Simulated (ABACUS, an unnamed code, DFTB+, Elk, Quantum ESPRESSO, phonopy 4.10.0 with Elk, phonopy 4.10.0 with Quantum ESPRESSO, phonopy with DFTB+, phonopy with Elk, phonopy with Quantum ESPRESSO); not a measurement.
## Sn (Fd-3m): zone-centre modes from displaced atoms

Aim: the zone-centre modes of Sn (Fd-3m) from the forces on displaced atoms, in more than one program.

Calculated with the unnamed code; DFT PBE, scalar-relativistic, plane waves, PAW (first level).

Most raw output is cut from this account.

The database entry behind the starting cell differs from later determinations by our own check (about 0.3 % short, nanocrystals), so it need not match the best structure at ambient conditions.

## 1. The structure

It takes space group Fd-3m (No. 227, cubic). The conventional cell has a = 6.467 Å, b = 6.467 Å, c = 6.467 Å, α = 90.00°, β = 90.00°, γ = 90.00°. Nearest to Sn lie 4 Sn at 2.80 Å.

## 2. A probe with smearing

A cheap run with smearing and empty bands tells whether the crystal has a gap, which sets the smearing width and the k meshes later on.

input.yaml

```yaml
crystal:
  lattice:
    - [-3.2333428, 0.0, 3.2333428]
    - [0.0, 3.2333428, 3.2333428]
    - [-3.2333428, 3.2333428, 0.0]
  atoms:
    - { symbol: Sn, position: [0.5, 0.5, 0.5] }
    - { symbol: Sn, position: [0.25, 0.25, 0.25] }
kpoints:
  mp_grid: { grid: [6, 6, 6] }
hamiltonian:
  xc: pbe
scf:
  occupations: { method: gaussian, width: 0.1 }
output:
  forces: true
  stress: true
  eigenvalues: true
```

On the command line:

```bash
$ dft run input.yaml --threads 2 --pin off --max-ram 5120MiB --backend cpu --events-out ev --progress --plain --runs-dir out
```

Wall time 0.76 s (2 threads of AMD EPYC 7R43, shared host); peak memory 0.33 GiB.

Worked out from the results:

```yaml
pressure: 3.881 GPa
volume_per_atom: 33.80 Å³
gap_on_the_k_mesh: 0 eV
```

No gap opens on this mesh, so smearing is kept; the start stands at 3.9 GPa.

## 3. Relaxing the cell and atoms

Harmonic phonons need atoms free of forces, and the cell at zero pressure is wanted, so the reference level first brings cell and atoms to rest.

input.yaml, as its differences from that of step 2:

```diff
@@ -9,3 +9,3 @@
 kpoints:
-  mp_grid: { grid: [6, 6, 6] }
+  mp_grid: { grid: [12, 12, 12] }
 hamiltonian:
@@ -18 +18,6 @@
   eigenvalues: true
+relax:
+  adjacent_minimum: "off"
+  f_tol: 0.005
+  max_steps: 80
+  cell: { stress_tol: 0.05 }
```

It took 14 s on 2 threads; peak memory 0.43 GiB; 26 s of CPU time.

The steps of the relaxation:

```tsv
step	energy less that of the first step (eV)	largest force component (eV/Å)	pressure (GPa)	volume (Å³)
1	0.0000	0.0000	3.79	67.61
2	-0.0491	0.0000	-1.43	77.11
3	-0.0649	0.0000	-0.25	74.25
4	-0.0654	0.0000	0.02	73.67
5*	-0.0664	0.0000	0.02	73.67
```

Relaxation steps marked * repeat the geometry before them on a plane-wave basis chosen anew for their cell, so energy and pressure can jump there.

The run keeps the 48 symmetry operations that it works with, so distortions that break them were not tested.

```tsv
conventional cell, symmetrised	before	after	change
a (Å)	6.467	6.655	+2.9 %
b (Å)	6.467	6.655	+2.9 %
c (Å)	6.467	6.655	+2.9 %
volume (Å³/atom)	33.80	36.84	+9.0 %
```

Final coordinates:

```
Sn
1.0
    -3.32732    0.00000    3.32732
     0.00000    3.32732    3.32732
    -3.32732    3.32732    0.00000
Sn
2
Direct
  0.50000 0.50000 0.50000
  0.25000 0.25000 0.25000
```

Numbers from this step:

```yaml
pressure: 0.01519 GPa
volume_per_atom: 36.84 Å³
```

## 4. Relaxation

The search is taken up again from its last cell.

input.yaml, the sections that differ from step 3:

```yaml
crystal:
  lattice:
    - [-3.3273248818, 0.0, 3.3273248818]
    - [0.0, 3.3273248818, 3.3273248818]
    - [-3.3273248818, 3.3273248818, 0.0]
  atoms:
    - { symbol: Sn, position: [0.5, 0.5, 0.5] }
    - { symbol: Sn, position: [0.25, 0.25, 0.25] }
# kpoints, hamiltonian, scf, output, relax: as in step 3
```

It took 6.9 s on 2 threads; peak memory 0.43 GiB; 13 s of CPU time.

Little changed from the start: no atom moved by 0.005 Å and no cell edge by 0.1 %.

Worked out from the results:

```
pressure : 0.01518 GPa
```

## 5. Tight relaxation

Linear response wants forces and stress near zero, so the relaxation is tightened. Mesh or smearing change with it, which can move the cell a little.

input.yaml, the sections that differ from step 4:

```yaml
scf:
  occupations: { method: methfessel_paxton, width: 0.15 }
relax:
  adjacent_minimum: "off"
  f_tol: 0.001
  max_steps: 60
  cell: { stress_tol: 0.01 }
# crystal, kpoints, hamiltonian, output: as in step 4
```

It took 9.8 s on 2 threads; peak memory 0.43 GiB.

Little changed from the start: no atom moved by 0.005 Å and no cell edge by 0.1 %.

Numbers from this step:

```
pressure        : -0.003752 GPa
volume per atom : 36.85 Å³
```

The pressure is down to 0.004 GPa, small enough for phonons.

## 6. Reference phonons by linear response

Linear response needs no supercell and no finite shift, so it serves as the reference.

input.yaml

```yaml
crystal:
  lattice:
    - [-3.3278355024, 0.0, 3.3278355024]
    - [0.0, 3.3278355024, 3.3278355024]
    - [-3.3278355024, 3.3278355024, 0.0]
  atoms:
    - { symbol: Sn, position: [0.5, 0.5, 0.5] }
    - { symbol: Sn, position: [0.25, 0.25, 0.25] }
kpoints:
  mp_grid: { grid: [12, 12, 12] }
hamiltonian:
  xc: pbe
scf:
  occupations: { method: fermi_dirac, width: 0.1 }
output:
  eigenvalues: true
phonons:
  method: dfpt
```

It took 29 s on 2 threads; peak memory 0.94 GiB; 55 s of CPU time.

Worked out from the results:

```
sum-rule residual before enforcement             : 3.00e-5 eV/Å²
highest optical zone-centre mode (no LO-TO term) : 173.0 cm⁻¹
lowest optical zone-centre mode                  : 173.0 cm⁻¹
```

No LO-TO term; unit eigenvectors of the mass-weighted matrix. Modes at Γ:

```tsv
mode	frequency (cm⁻¹)	symmetry
1	0.0	T1u
2	0.0	T1u
3	0.0	T1u
4	173.0	T2g
5	173.0	T2g
6	173.0	T2g
```

Displacements in mode 6 (173.0 cm⁻¹), the largest set to 1:
```
Sn1  0.00  0.00  1.00
Sn2  0.00  0.00 -1.00
```

The lowest optical mode at Γ lies at 173 cm⁻¹.

## 7. Relaxing the cell, Quantum ESPRESSO PBE

A level has its own equilibrium cell, which is sought here; levels that aren't relaxed below take the first one's cell. Plane waves with GBRV ultrasoft potentials: the basis doesn't move with the atoms and converges with the cutoff.

This step: DFT PBE, plane waves, GBRV ultrasoft pseudopotentials (Quantum ESPRESSO 7.5).

relax.py

```python
import os
import numpy as np
from ase.io import read, write
from ase.calculators.espresso import Espresso, EspressoProfile
from ase.constraints import FixSymmetry
from ase.optimize import BFGS
from ase.filters import FrechetCellFilter

def calculator(label):
    return Espresso(profile=EspressoProfile(command='mpirun -n 2 pw.x -nk 2', pseudo_dir=os.path.abspath('pseudo')), directory=label,
                    pseudopotentials={'Sn': 'Sn.upf'}, kpts=(12, 12, 12),
                    input_data=dict(ecutwfc=54.0, ecutrho=324.0, occupations='smearing', smearing='fd', degauss=0.00735, conv_thr=1e-10,
                                    mixing_beta=0.7, electron_maxstep=200, tprnfor=True, tstress=True))

atoms = read('POSCAR')
atoms.set_constraint(FixSymmetry(atoms, symprec=1e-3))
atoms.calc = calculator('relax')
opt = BFGS(FrechetCellFilter(atoms), trajectory='relax.traj')
if not opt.run(fmax=0.002, steps=80):
    raise RuntimeError('relaxation not converged')
print('cell', atoms.cell.cellpar().round(4), 'volume per atom', round(atoms.get_volume() / len(atoms), 4))
```

POSCAR

```
Sn
 1.0000000000000000
    -3.3278355024071997    0.0000000000000000    3.3278355024071997
    -0.0000000000000000    3.3278355024071997    3.3278355024071997
    -3.3278355024071997    3.3278355024071997   -0.0000000000000000
 Sn 
   2
Direct
  0.5000000000000000  0.5000000000000000  0.5000000000000000
  0.2500000000000000  0.2500000000000000  0.2500000000000000
```

On the command line:

```bash
$ python relax.py
```

The steps of the relaxation:

```tsv
step	energy less that of the first step (eV)	volume (Å³)
1	0.0000	73.71
2	0.0000	73.30
3	0.0072	71.50
```

```tsv
conventional cell, symmetrised	before	after	change
a (Å)	6.656	6.588	-1.0 %
b (Å)	6.656	6.588	-1.0 %
c (Å)	6.656	6.588	-1.0 %
volume (Å³/atom)	36.85	35.75	-3.0 %
```

Final coordinates:

```xyz
2
Lattice="-3.2942 0.0000 3.2942 0.0000 3.2942 3.2942 -3.2942 3.2942 0.0000" Properties=species:S:1:pos:R:3 pbc="T T T"
Sn   -3.2942    3.2942    3.2942
Sn   -1.6471    1.6471    1.6471
```

Numbers from this step:

```yaml
volume_per_atom: 35.75 Å³
```

Its volume is 3.0 % below that of the first level. The energy was lower at 73.7 Å³ than at the end (71.5 Å³): at this cutoff Pulay stress pulls the cell too small.

## 8. Displaced cells, Quantum ESPRESSO PBE (own cell)

At the zone centre all cells move alike, so single atoms of the unit cell are moved, by 0.02 Å along the few directions that symmetry leaves unlike.

forces.py

```python
import os
import numpy as np
from ase.io import read, write
from ase.calculators.espresso import Espresso, EspressoProfile
from glob import glob

def calculator(label):
    return Espresso(profile=EspressoProfile(command='mpirun -n 2 pw.x -nk 2', pseudo_dir=os.path.abspath('pseudo')), directory=label,
                    pseudopotentials={'Sn': 'Sn.upf'}, kpts=(12, 12, 12),
                    input_data=dict(ecutwfc=40.0, ecutrho=240.0, occupations='smearing', smearing='fd', degauss=0.00735, conv_thr=1e-10,
                                    mixing_beta=0.7, electron_maxstep=200, tprnfor=True, tstress=False))

forces = []
for name in sorted(glob('POSCAR-*')):
    atoms = read(name, format='vasp')
    atoms.calc = calculator(name.replace('POSCAR', 'disp'))
    forces.append(atoms.get_forces())
    print(name, 'energy', round(atoms.get_potential_energy(), 6), 'eV  largest force', round(float(abs(forces[-1]).max()), 5), 'eV/A', flush=True)
np.save('forces.npy', np.array(forces))
```

POSCAR

```
Sn
 1.0000000000000000
    -3.2942126000000003    0.0000000000000000    3.2942125999999998
     0.0000000000000000    3.2942125999999976    3.2942125999999994
    -3.2942126000000003    3.2942125999999980    0.0000000000000000
 Sn 
   2
Direct
  0.5000000000000001  0.5000000000000000  0.4999999999999999
  0.2500000000000001  0.2500000000000000  0.2500000000000000
```

displace.py

```python
import phonopy
from phonopy.interface.calculator import read_crystal_structure, write_supercells_with_displacements

cell, info = read_crystal_structure('POSCAR', interface_mode='vasp')
ph = phonopy.Phonopy(cell, supercell_matrix=[1, 1, 1], primitive_matrix='P')
ph.generate_displacements(distance=0.02)
write_supercells_with_displacements('vasp', ph.supercell, ph.supercells_with_displacements)
ph.save('phonopy_disp.yaml')
print(len(ph.supercells_with_displacements), 'displaced supercells of', len(ph.supercell), 'atoms')
```

On the command line:

```bash
$ python displace.py
$ python forces.py
```

The largest force component is 0.10 eV/Å. The forces are taken at 40 Ry, well under the cutoff of the relaxation, so they carry a larger basis error.

## 9. From forces to phonons, Quantum ESPRESSO PBE (own cell)

Forces over shifts give the constants, symmetry fills in the rest, and the drift of the forces is removed so that the acoustic modes vanish at Γ.

phonons.py

```python
import numpy as np
import phonopy

ph = phonopy.load('phonopy_disp.yaml', produce_fc=False, is_nac=False)
f = np.load('forces.npy')
ph.forces = f - f.mean(axis=1, keepdims=True)
ph.produce_force_constants()
ph.symmetrize_force_constants()
ph.run_qpoints([[0, 0, 0]])
print('THz', np.round(ph.qpoints.frequencies[0], 3))
ph.set_irreps([0, 0, 0], degeneracy_tolerance=0.05)
ph.show_irreps()
```

On the command line:

```bash
$ python phonons.py
```

Worked out from the results:

```
highest optical zone-centre mode (no LO-TO term) : 180.4 cm⁻¹
lowest optical zone-centre mode                  : 180.4 cm⁻¹
```

No LO-TO term; unit eigenvectors of the mass-weighted matrix. Modes at Γ:

```tsv
mode	frequency (cm⁻¹)	symmetry
1	0.0	T1u
2	0.0	T1u
3	0.0	T1u
4	180.4	T2g
5	180.4	T2g
6	180.4	T2g
```

The highest optical mode goes from 173 cm⁻¹ in the first level to 180 cm⁻¹, in a cell 3.0 % smaller, which alone would push it that way.

## 10. The two compared: unnamed-code PBE and Quantum ESPRESSO PBE GBRV ultrasoft 40 (own cell)

Both runs label their modes, so like is set beside like.

Worked out from the results:

```
root-mean-square difference : 7.4 cm⁻¹
largest difference          : 7.4 cm⁻¹
```

Optical modes, paired by symmetry label. Frequencies side by side, by row:

```tsv
q (reciprocal lattice)	mode	unnamed-code PBE (cm⁻¹)	Quantum ESPRESSO PBE GBRV ultrasoft 40 (own cell) (cm⁻¹)
0 0 0	4	173	180.4
0 0 0	5	173	180.4
0 0 0	6	173	180.4
```

The largest difference on the solved modes is 7.4 cm⁻¹, 4.3 % of the first level's highest frequency, on a mode that goes from 173 to 180 cm⁻¹.

## 11. Displaced cells, ABACUS PBE

Plane waves with PseudoDojo NC potentials: the basis doesn't move with the atoms and converges with the cutoff.

This step: DFT PBE, scalar-relativistic, plane waves, PseudoDojo norm-conserving pseudopotentials (ABACUS 3.10.1).

forces.py

```python
import os
import numpy as np
from ase.io import read, write
import re
import subprocess
from ase.calculators.calculator import Calculator, all_changes
from ase.data import atomic_masses, atomic_numbers
from ase.units import Bohr, GPa
from glob import glob

INPUT = """INPUT_PARAMETERS
calculation scf
basis_type pw
dft_functional pbe
ecutwfc 64.0
pseudo_dir ../pseudo
smearing_method fd
smearing_sigma 0.00735
scf_thr 1e-10
scf_nmax 200
mixing_type broyden
mixing_beta 0.5
symmetry 1
cal_force 1
cal_stress 0
"""
KPT = "K_POINTS\n0\nGamma\n12 12 12 0 0 0\n"


class Abacus(Calculator):
    implemented_properties = ['energy', 'free_energy', 'forces', 'stress']

    def calculate(self, atoms=None, properties=None, system_changes=all_changes):
        super().calculate(atoms, properties, system_changes)
        a, d = self.atoms, self.directory
        elements = list(dict.fromkeys(a.symbols))
        stru = 'ATOMIC_SPECIES\n' + ''.join(f'{e} {atomic_masses[atomic_numbers[e]]:.4f} {e}.upf\n' for e in elements)
        stru += f'\nLATTICE_CONSTANT\n{1 / Bohr:.10f}\n\nLATTICE_VECTORS\n' + ''.join('%.10f %.10f %.10f\n' % tuple(v) for v in a.cell)
        stru += '\nATOMIC_POSITIONS\nDirect\n'
        for e in elements:
            x = a.get_scaled_positions(wrap=False)[a.symbols == e]
            stru += f'\n{e}\n0.0\n{len(x)}\n' + ''.join('%.10f %.10f %.10f 1 1 1\n' % tuple(v) for v in x)
        os.makedirs(d, exist_ok=True)
        for name, text in (('INPUT', INPUT), ('KPT', KPT), ('STRU', stru)):
            open(f'{d}/{name}', 'w').write(text)
        subprocess.run('abacus > abacus.out', shell=True, cwd=d, check=True)
        log = open(f'{d}/OUT.ABACUS/running_scf.log').read()
        if 'convergence has not been achieved' in log:
            raise RuntimeError('SCF not converged')
        rows = lambda head, n, k: np.array([l.split()[-3:] for l in log.split(head)[-1].split('\n') if len(l.split()) == k and re.search(r'\d\.\d', l)][:n], float)
        self.results['energy'] = self.results['free_energy'] = float(re.findall(r'!FINAL_ETOT_IS\s+(\S+)', log)[-1])
        self.results['forces'] = rows('TOTAL-FORCE (eV/Angstrom)', len(a), 4)
        if 'TOTAL-STRESS' in log:
            self.results['stress'] = -rows('TOTAL-STRESS (KBAR)', 3, 3).flat[[0, 4, 8, 5, 2, 1]] * 0.1 * GPa


def calculator(label):
    return Abacus(directory=label)

forces = []
for name in sorted(glob('POSCAR-*')):
    atoms = read(name, format='vasp')
    atoms.calc = calculator(name.replace('POSCAR', 'disp'))
    forces.append(atoms.get_forces())
    print(name, 'energy', round(atoms.get_potential_energy(), 6), 'eV  largest force', round(float(abs(forces[-1]).max()), 5), 'eV/A', flush=True)
np.save('forces.npy', np.array(forces))
```

POSCAR

```
Sn
 1.0000000000000000
    -3.3278355024071997    0.0000000000000000    3.3278355024071997
    -0.0000000000000000    3.3278355024071997    3.3278355024071997
    -3.3278355024071997    3.3278355024071997   -0.0000000000000000
 Sn 
   2
Direct
  0.5000000000000000  0.5000000000000000  0.5000000000000000
  0.2500000000000000  0.2500000000000000  0.2500000000000000
```

displace.py is that of step 8.

On the command line:

```bash
$ python displace.py
$ OMP_NUM_THREADS=2 python forces.py
```

Hardware: 2 threads.

The run was cut off at its time limit.

The time allotted to this level ran out, so this level gives no phonons.

## 12. Forces on displaced atoms, Elk PBE

An all-electron basis needs no pseudopotential; its forces carry a basis error. Each shift is made both ways, which removes forces left at rest.

This step: DFT PBE, all-electron LAPW, scalar-relativistic valence (Elk 11.2.3 (patched)).

forces.py

```python
import os
import numpy as np
from ase.io import read, write
from ase.calculators.elk import ELK, ElkProfile
from glob import glob

def calculator(label):
    return ELK(profile=ElkProfile(command='elk', sppath=os.path.abspath('species') + '/'), directory=label, tasks=[0], xctype=20, ngridk=np.array((12, 12, 12)),
               rgkmax=7.0, gmaxvr=14.0, lmaxo=8, lmaxapw=10, stype=3, swidth=0.00367, epspot=1e-8, epsengy=1e-6, maxscl=200, mixtype=3, nempty=6)

forces = []
for name in sorted(glob('POSCAR-*')):
    atoms = read(name, format='vasp')
    atoms.calc = calculator(name.replace('POSCAR', 'disp'))
    forces.append(atoms.get_forces())
    print(name, 'energy', round(atoms.get_potential_energy(), 6), 'eV  largest force', round(float(abs(forces[-1]).max()), 5), 'eV/A', flush=True)
np.save('forces.npy', np.array(forces))
```

POSCAR is that of step 11.

displace.py, as its differences from that of step 11:

```diff
@@ -5,3 +5,3 @@
 ph = phonopy.Phonopy(cell, supercell_matrix=[1, 1, 1], primitive_matrix='P')
-ph.generate_displacements(distance=0.02)
+ph.generate_displacements(distance=0.03, is_plusminus=True)
 write_supercells_with_displacements('vasp', ph.supercell, ph.supercells_with_displacements)
```

The largest force component is 0.14 eV/Å.

## 13. From forces to phonons, Elk PBE

phonons.py is that of step 9.

On the command line:

```bash
$ python phonons.py
```

Numbers from this step:

```
highest optical zone-centre mode (no LO-TO term) : 175.8 cm⁻¹
lowest optical zone-centre mode                  : 175.8 cm⁻¹
```

No LO-TO term; unit eigenvectors of the mass-weighted matrix. Modes at Γ:

```tsv
mode	frequency (cm⁻¹)	symmetry
1	0.0	T1u
2	0.0	T1u
3	0.0	T1u
4	175.8	T2g
5	175.8	T2g
6	175.8	T2g
```

The highest optical mode goes from 173.0 cm⁻¹ in the first level to 175.8 cm⁻¹ in the same cell.

[end of part 1 of 2]

[Host names and launcher messages were left out of these logs when they were recorded.]

[Logs are printed without paths, hosts, clocks, repeated set-up lines and the standing remarks that a program may print on its own settings, such as how far it seeks lower states.]

[Hosts, paths, dates, database ids (printed as entryN), source tags and the programs' standing remarks are cut or masked in the printed files.]
